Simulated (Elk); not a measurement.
**Bands of MnSe in the lowest magnetic state tried**

Aim: the bands and densities of states of MnSe in the lowest state of several starts.

Method: PBE; all-electron APW+lo, Dirac cores, scalar-relativistic bands, in Elk 11.2.3 (patched build).

The database entry behind the starting cell is an old determination (1938), so it need not match the best structure at ambient conditions.

## Step 1: The structure

It takes space group F-43m (No. 216, cubic). The conventional cell has a = 5.820 Å, b = 5.820 Å, c = 5.820 Å, α = 90.00°, β = 90.00°, γ = 90.00°. Nearest to Mn lie 4 Se at 2.52 Å. Nearest to Se lie 4 Mn at 2.52 Å. Farther neighbours and most contacts between anions are not listed.

As a file:

```cif
data_structure
_symmetry_space_group_name_H-M 'P 1'
_symmetry_Int_Tables_number 1
_cell_length_a 4.1154
_cell_length_b 8.2307
_cell_length_c 7.1280
_cell_angle_alpha 30.000
_cell_angle_beta 54.736
_cell_angle_gamma 60.000
_cell_volume 98.57
loop_
_atom_site_label
_atom_site_type_symbol
_atom_site_fract_x
_atom_site_fract_y
_atom_site_fract_z
_atom_site_occupancy
Mn1 Mn 0.00000 0.00000 0.00000 1
Mn2 Mn 0.00000 0.50000 0.00000 1
Se3 Se 0.25000 0.00000 0.25000 1
Se4 Se 0.25000 0.50000 0.25000 1
```

## Step 2: The magnetic state

Bands and densities of states are read from a converged potential, so the magnetic state comes first.

This is the lowest of the starts that converged (antiferro q=(0,1/2,1/2) +-). Its cell is doubled, so bands are folded, the special points are those of the doubled cell and densities of states count per doubled cell.

The last three numbers of an atom's line are a seed field in its sphere. It points against the wanted moment and shrinks by the factor reducebf each loop.

File elk.in:

```
tasks
  0

xctype
  20

rgkmax
  7.0

nempty
  12

swidth
  0.005

reducebf
  0.6

epsengy
  1e-05

maxscl
  100

lmaxi
  2

spinpol
  .true.

sppath
  './'

avec
  0.00000000000 5.49910302266 5.49910302266
  10.99820604532 0.00000000000 10.99820604532
  10.99820604532 5.49910302266 5.49910302266

atoms
  2
  'Mn.in'
  2
  0.0000000000 0.0000000000 0.0000000000   0.000000 0.000000 -0.337500
  0.0000000000 0.5000000000 0.0000000000   0.000000 0.000000 0.337500
  'Se.in'
  2
  0.2500000000 0.0000000000 0.2500000000   0.000000 0.000000 0.000000
  0.2500000000 0.5000000000 0.2500000000   0.000000 0.000000 0.000000

ngridk
  6 3 6
```

Run with:

```bash
$ OMP_NUM_THREADS=2 elk
```

Numbers of over 12 decimals in the logs are rounded to 6 here.

What it wrote:

```text
┌─────────────────────────┐
│ Elk code version 11.2.3 │
└─────────────────────────┘

All units are atomic (Hartree, Bohr, etc.)

┌─────────────────────────────────────────────────┐
│ Ground-state run starting from atomic densities │
└─────────────────────────────────────────────────┘

Lattice vectors :
   0.000000000       5.499103023       5.499103023
   10.99820605       0.000000000       10.99820605
   10.99820605       5.499103023       5.499103023

Species : 1 (Mn)
 parameters loaded from : Mn.in
 name : manganese
 nuclear charge    :   -25.00000000
 electronic charge :    25.00000000
 atomic mass :    100145.9370
 muffin-tin radius :    2.356181458
 number of radial points in muffin-tin :    993
 inner part over the whole radius :   0.9852001412E-02
 number on inner part of muffin-tin    :    699
 approximate nuclear radius :   0.7074591925E-04
 number of mesh points to nuclear radius :    330
 atomic positions (lattice), magnetic fields (Cartesian) :
  1 :   0.00000000  0.00000000  0.00000000    0.00000000  0.00000000 -0.33750000
  2 :   0.00000000  0.50000000  0.00000000    0.00000000  0.00000000  0.33750000

Species : 2 (Se)
 parameters loaded from : Se.in
 name : selenium
 nuclear charge    :   -34.00000000
 electronic charge :    34.00000000
 atomic mass :    143935.2749
 muffin-tin radius :    2.356181458
 number of radial points in muffin-tin :    993
 inner part over the whole radius :   0.9872156655E-02
 number on inner part of muffin-tin    :    702
 approximate nuclear radius :   0.7785908700E-04
 number of mesh points to nuclear radius :    343
 atomic positions (lattice), magnetic fields (Cartesian) :
  1 :   0.25000000  0.00000000  0.25000000    0.00000000  0.00000000  0.00000000
  2 :   0.25000000  0.50000000  0.25000000    0.00000000  0.00000000  0.00000000

Total number of atoms per unit cell :    4
Total muffin-tin volume :    219.1668181
 ratio of muffin-tin to unit cell volume :   0.3294877276

Spin treatment :
 spin-polarised
 global magnetic field (Cartesian) :    0.000000000       0.000000000       0.000000000
 collinear magnetisation in z-direction

Number of Bravais lattice symmetries :   16
Number of crystal symmetries         :   16
Crystal has no inversion symmetry
Complex Hermitian eigensolver will be used

k-point grid :      6     3     6
k-point offset :    0.000000000       0.000000000       0.000000000
k-point set is reduced with full crystal symmetry group
Total number of k-points :       26

Muffin-tin radius times maximum |G+k| :    7.000000000
 using average radius
Maximum |G+k| for APW functions       :    2.970908703
Maximum (1/2)|G+k|²                   :    4.413149262
Maximum |G| for potential and density :    12.00000000
Constant for pseudocharge density :    7
 order of it for each species :   14  14
 order of it for pair densities of each species (exact exchange by exxq0 0: 14) :   10  10
Radial integration step length :    1

G-vector grid sizes :     30    60    54
Number of G-vectors :    19451

Maximum angular momentum used for
 APW functions            :    8
 outer part of muffin-tin :    6
 inner part of muffin-tin :    2

Number of empty states         :     48
Total number of valence states :    160
Total number of core states    :     56

Third-order local-orbitals added for an l without core states : T
Total number of local-orbitals :     86

Exchange-correlation functional :     20     0     0
 Perdew-Burke-Ernzerhof, Phys. Rev. Lett. 77, 3865 (1996)
 gradient requirement :    1
 generalised gradient approximation (GGA)

Smearing type :    3
 Fermi-Dirac
Smearing width :   0.5000000000E-02
Effective electronic temperature (K) :    1578.875124

Mixing type :    3
 Broyden mixing, J. Phys. A: Math. Gen. 17, L317 (1984)

Kohn-Sham potential initialised from atomic data

┌──────────────────────────────┐
│ Self-consistent loop started │
└──────────────────────────────┘

┌─────────────────┐
│ Loop number : 1 │
└─────────────────┘

Energies :
 Fermi                       :     0.24027937634459E-01
 sum of occupied eigenvalues :     -4184.2979391950
 electron kinetic            :      7325.6456665202
 core electron kinetic       :      6668.5346674316
 Coulomb                     :     -14223.004593234
 Coulomb potential           :     -11126.322123094
 nuclear-nuclear             :     -866.40770916763
 electron-nuclear            :     -15605.799730386
 Hartree                     :      2249.2028463202
 Madelung                    :     -8659.8435316869
 xc potential                :     -383.28501600326
 xc effective B-field        :    -0.469498
 external B-field            :      0.000000
 exchange                    :     -275.56241558580
 correlation                 :     -5.557474
 electron entropic           :    -0.56247672157997E-02
 total energy                :     -7178.4844409651
 (external B-field energy excluded from total)

Density of states at Fermi energy :    56.53830310
 (states/Hartree/unit cell)

Estimated indirect band gap :   0.8530466574E-02
 from k-point 22 to k-point 20
Estimated direct band gap   :   0.1668589506E-01
 at k-point 22

Charges :
 core                        :    56.00000000
 valence                     :    62.00000000
 interstitial                :    5.823612443
 muffin-tins (core leakage)
  species : 1 (Mn)
   atom 1                    :    23.77725645     ( -0.2236152081E-06)
   atom 2                    :    23.77725645     ( -0.2236152081E-06)
  species : 2 (Se)
   atom 1                    :    32.31093732     (  0.7830084756E-04)
   atom 2                    :    32.31093732     (  0.7830084756E-04)
 total in muffin-tins        :    112.1763876
 total calculated charge     :    118.0004175
 total charge                :    118.0000000
 error                       :   0.4175118545E-03

Moments :
 interstitial                :  -0.4250438651E-16
 muffin-tins
  species : 1 (Mn)
   atom 1                    :    3.514264860
   atom 2                    :   -3.514264860
  species : 2 (Se)
   atom 1                    :  -0.3603615921E-20
   atom 2                    :  -0.3603615921E-20
 total in muffin-tins        :  -0.7207231841E-20
 total moment                :  -0.4251159374E-16

[... earlier loops left out ...]

┌──────────────────┐
│ Loop number : 18 │
└──────────────────┘

Energies :
 Fermi                       :     0.148306
 sum of occupied eigenvalues :     -4170.6864395828
 electron kinetic            :      7322.8608320656
 core electron kinetic       :      6668.1533499938
 Coulomb                     :     -14219.860802307
 Coulomb potential           :     -11128.464730284
 nuclear-nuclear             :     -866.40770916763
 electron-nuclear            :     -15597.214111811
 Hartree                     :      2243.7610186712
 Madelung                    :     -8655.6284371652
 xc potential                :     -364.43124321340
 xc effective B-field        :    -0.651296
 external B-field            :      0.000000
 exchange                    :     -275.29423246070
 correlation                 :     -5.541429
 electron entropic           :    -0.28385289740951E-03
 total energy                :     -7177.8359160109
 (external B-field energy excluded from total)

Density of states at Fermi energy :    1.590383560
 (states/Hartree/unit cell)

Estimated indirect band gap :   0.4970116384E-01
 from k-point 22 to k-point 20
Estimated direct band gap   :   0.5818628119E-01
 at k-point 1

Charges :
 core                        :    56.00000000
 valence                     :    62.00000000
 interstitial                :    6.046391104
 muffin-tins (core leakage)
  species : 1 (Mn)
   atom 1                    :    23.50271152     ( -0.2236155368E-06)
   atom 2                    :    23.50271152     ( -0.2236155368E-06)
  species : 2 (Se)
   atom 1                    :    32.47409292     (  0.7803782128E-04)
   atom 2                    :    32.47409292     (  0.7803782128E-04)
 total in muffin-tins        :    111.9536089
 total calculated charge     :    118.0004662
 total charge                :    118.0000000
 error                       :   0.4661928405E-03

Moments :
 interstitial                :  -0.1513112904E-16
 muffin-tins
  species : 1 (Mn)
   atom 1                    :    4.129796516
   atom 2                    :   -4.129796516
  species : 2 (Se)
   atom 1                    :   0.5511454207E-20
   atom 2                    :   0.5511454207E-20
 total in muffin-tins        :   0.1102290841E-19
 total moment                :  -0.1512010613E-16

┌──────────────────────────────┐
│ Self-consistent loop stopped │
└──────────────────────────────┘

Wrote STATE.OUT
```

Elapsed: 2.6 min, on 2 threads of Intel Xeon Gold 6455B (Sapphire Rapids), shared host; peak memory 0.3 GiB.

Spin moment in the muffin-tin sphere by atom:

```
atom  spin moment in the muffin-tin sphere (μB)
 Mn1                                       4.13
 Mn2                                      -4.13
 Se3                                       0.00
 Se4                                       0.00
```

Read from the output:

```
density of states at the Fermi level : 0.05845 states/eV/cell
moment between the spheres           : 0 μB
magnetization                        : 0 μB
final state                          : antiferromagnetic
```

## Step 3: Levels along a path and on the mesh

The potential is kept. Point names follow a standard table for this cell's lattice and can differ from other conventions. The density of states is interpolated from the levels on the mesh (so its value at the Fermi level can differ from the smeared one of the ground-state run), and the bands are solved anew along a path of special points.

Changes to elk.in since step 2:

```diff
@@ -1,3 +1,5 @@
 tasks
-  0
+  10
+  20
+  15
 
@@ -42,4 +44,4 @@
   2
-  0.0000000000 0.0000000000 0.0000000000   0.000000 0.000000 -0.337500
-  0.0000000000 0.5000000000 0.0000000000   0.000000 0.000000 0.337500
+  0.0000000000 0.0000000000 0.0000000000   0.000000 0.000000 -0.000337
+  0.0000000000 0.5000000000 0.0000000000   0.000000 0.000000 0.000337
   'Se.in'
@@ -51 +53,15 @@
   6 3 6
+
+wplot
+  300 60 1
+  -0.35000 0.25000
+
+plot1d
+  7 84
+  0.00000000 0.00000000 0.00000000
+  0.50000000 0.50000000 0.50000000
+  0.50000000 0.00000000 0.50000000
+  0.00000000 0.00000000 0.00000000
+  0.00000000 0.50000000 0.50000000
+  0.50000000 1.00000000 1.00000000
+  0.50000000 0.50000000 1.00000000
```

Run with:

```bash
$ OMP_NUM_THREADS=2 elk
```

What it wrote:

```text
┌─────────────────────────────────┐
│ Elk code version 11.2.3 started │
└─────────────────────────────────┘

Info(readinput): the functional depends on the density's gradient
 muffin-tin radial points multiplied by    2.00000
 (not where nrmtscf is given)

┌───────────────────┐
│ Current task : 10 │
└───────────────────┘
Info(checkmt): changed muffin-tin radius of species 1 (Mn) from   2.4000 to   2.3562
Info(checkmt): changed muffin-tin radius of species 2 (Se) from   2.4000 to   2.3562

Info(writedos):
 Total density of states written to TDOS.OUT

 Partial density of states written to PDOS_Sss_Aaaaa.OUT
 for all species and atoms

 Spin-quantisation axis :    0.000000000       0.000000000       1.000000000

 Eigenvalues of a random matrix symmetrised with the site
 symmetries in the Yₗₘ basis written to ELMIREP.OUT for all
 species and atoms. Degenerate eigenvalues correspond to
 irreducible representations of each site symmetry group

 Interstitial density of states written to IDOS.OUT

 Fermi energy is at zero in plots

 DOS units are states/Hartree/unit cell

┌───────────────────┐
│ Current task : 20 │
└───────────────────┘

Info(bandstr):
 Band structure plot written to BAND.OUT

 Fermi energy is at zero in plot

 Vertex location lines written to BANDLINES.OUT

┌───────────────────┐
│ Current task : 15 │
└───────────────────┘

Info(writelsj):
 muffin-tin L, S and J expectation values written to LSJ.OUT

┌──────────────────┐
│ Elk code stopped │
└──────────────────┘
```

The job ended after 55 s (2 threads; peak memory 0.28 GiB; 1.7 min of CPU time).

The electronic bands at the labelled points (eV, zero at the Fermi level; # counts the bands kept):

```
          point  up #10  up #11  up #12  up #13  down #10  down #11  down #12  down #13
              Γ   -0.75   -0.75    0.83    1.15     -0.75     -0.75      0.83      1.15
        halfway   -1.27   -0.84    1.06    1.27     -1.27     -0.84      1.06      1.27
              X   -1.57   -0.99    1.09    1.27     -1.57     -0.99      1.09      1.27
0.54 of the way   -1.85   -1.58    0.77    1.06     -1.85     -1.58      0.77      1.06
              M   -2.24   -1.81    0.75    0.75     -2.24     -1.81      0.75      0.75
0.47 of the way   -1.64   -1.36    0.80    1.28     -1.64     -1.36      0.80      1.28
              Γ   -0.75   -0.75    0.83    1.15     -0.75     -0.75      0.83      1.15
        halfway   -0.67   -0.67    1.02    1.15     -0.67     -0.67      1.02      1.15
              Z   -0.58   -0.58    1.13    1.15     -0.58     -0.58      1.13      1.15
0.46 of the way   -1.07   -0.66    0.96    1.21     -1.07     -0.66      0.96      1.21
              R   -0.97   -0.77    1.05    1.27     -0.97     -0.77      1.05      1.27
        halfway   -1.76   -1.26    0.87    1.03     -1.76     -1.26      0.87      1.03
              A   -2.36   -1.90    0.86    0.86     -2.36     -1.90      0.86      0.86
```

The density of states has structure finer than the step of the table below, so its rows give means over 1 eV, whole bins alone (the curve runs from -9.52 to 6.75 eV). Peaks (eV: height): up = down -4.0: 6.09, -3.6: 4.61, -2.7: 5.94, 1.0: 5.99; Mn1 d up -4.0: 2.61, -3.6: 1.57, -2.7: 5.01, -2.3: 2.44; Mn1 d down 1.0: 4.55; Se3 p up -4.8: 0.788, -4.0: 0.941, -3.6: 0.768, -3.3: 0.722; Se3 p down -4.8: 0.820, -4.0: 0.849, -3.6: 0.750, -3.3: 0.710.

The density of states by energy, zero at the Fermi level; means over each step; values in states/eV/cell:

```
energy (eV)  up = down  Mn1 d up  Mn1 d down  Se3 p up  Se3 p down
         -6          0         0           0         0           0
         -5       1.68     0.199      0.0198     0.295       0.301
         -4       3.09      1.14      0.0710     0.489       0.481
         -3       2.26      1.22      0.0882     0.232       0.236
         -2       2.39      1.27       0.139     0.211       0.222
         -1       1.58     0.671       0.124     0.199       0.187
          0     1.1e-5         0           0    2.0e-6      1.0e-6
          1       2.99    0.0476        2.23    0.0350      0.0357
          2       2.01    0.0376        1.45    0.0749      0.0742
          3      0.233   0.00286      0.0224    0.0154      0.0169
          4       1.04    0.0236      0.0956    0.0471      0.0452
          5       1.04    0.0344      0.0929    0.0495      0.0506
          6       1.70    0.0557       0.117    0.0919      0.0911
```

## Step 4: Results

| Quantity | Value |
| --- | --- |
| state | antiferromagnetic |
| largest moment | 4.13 μB |

Right at the Fermi level (the table gives means over its steps) the density of states is 0 states/eV a cell for spin up and 0 for spin down: a gap in both channels. Within the window shown, the centres of the Mn1 d states of the two spins lie 3.8 eV apart, a rough measure of the splitting of the spins. The state is the lowest of the starts that converged. These are Kohn–Sham levels without spin–orbit coupling. With a GGA and lmaxo under 10 this build's totals carry angular errors that reach some ten meV an atom in oxides, so smaller differences are in doubt.

[Logs and program files are shortened in this print: banners, set-up blocks, solver, clock and traceback lines can be left out without a mark of their own.]

[Logs are printed without paths, hosts, clocks, repeated set-up lines and the standing remarks that a program may print on its own settings, such as how far it seeks lower states.]

[Hosts, paths, dates, database ids (printed as entryN), source tags and the programs' standing remarks are cut or masked in the printed files.]

[Where a cell is said to come from a database of computed structures, the database is the Materials Project.]
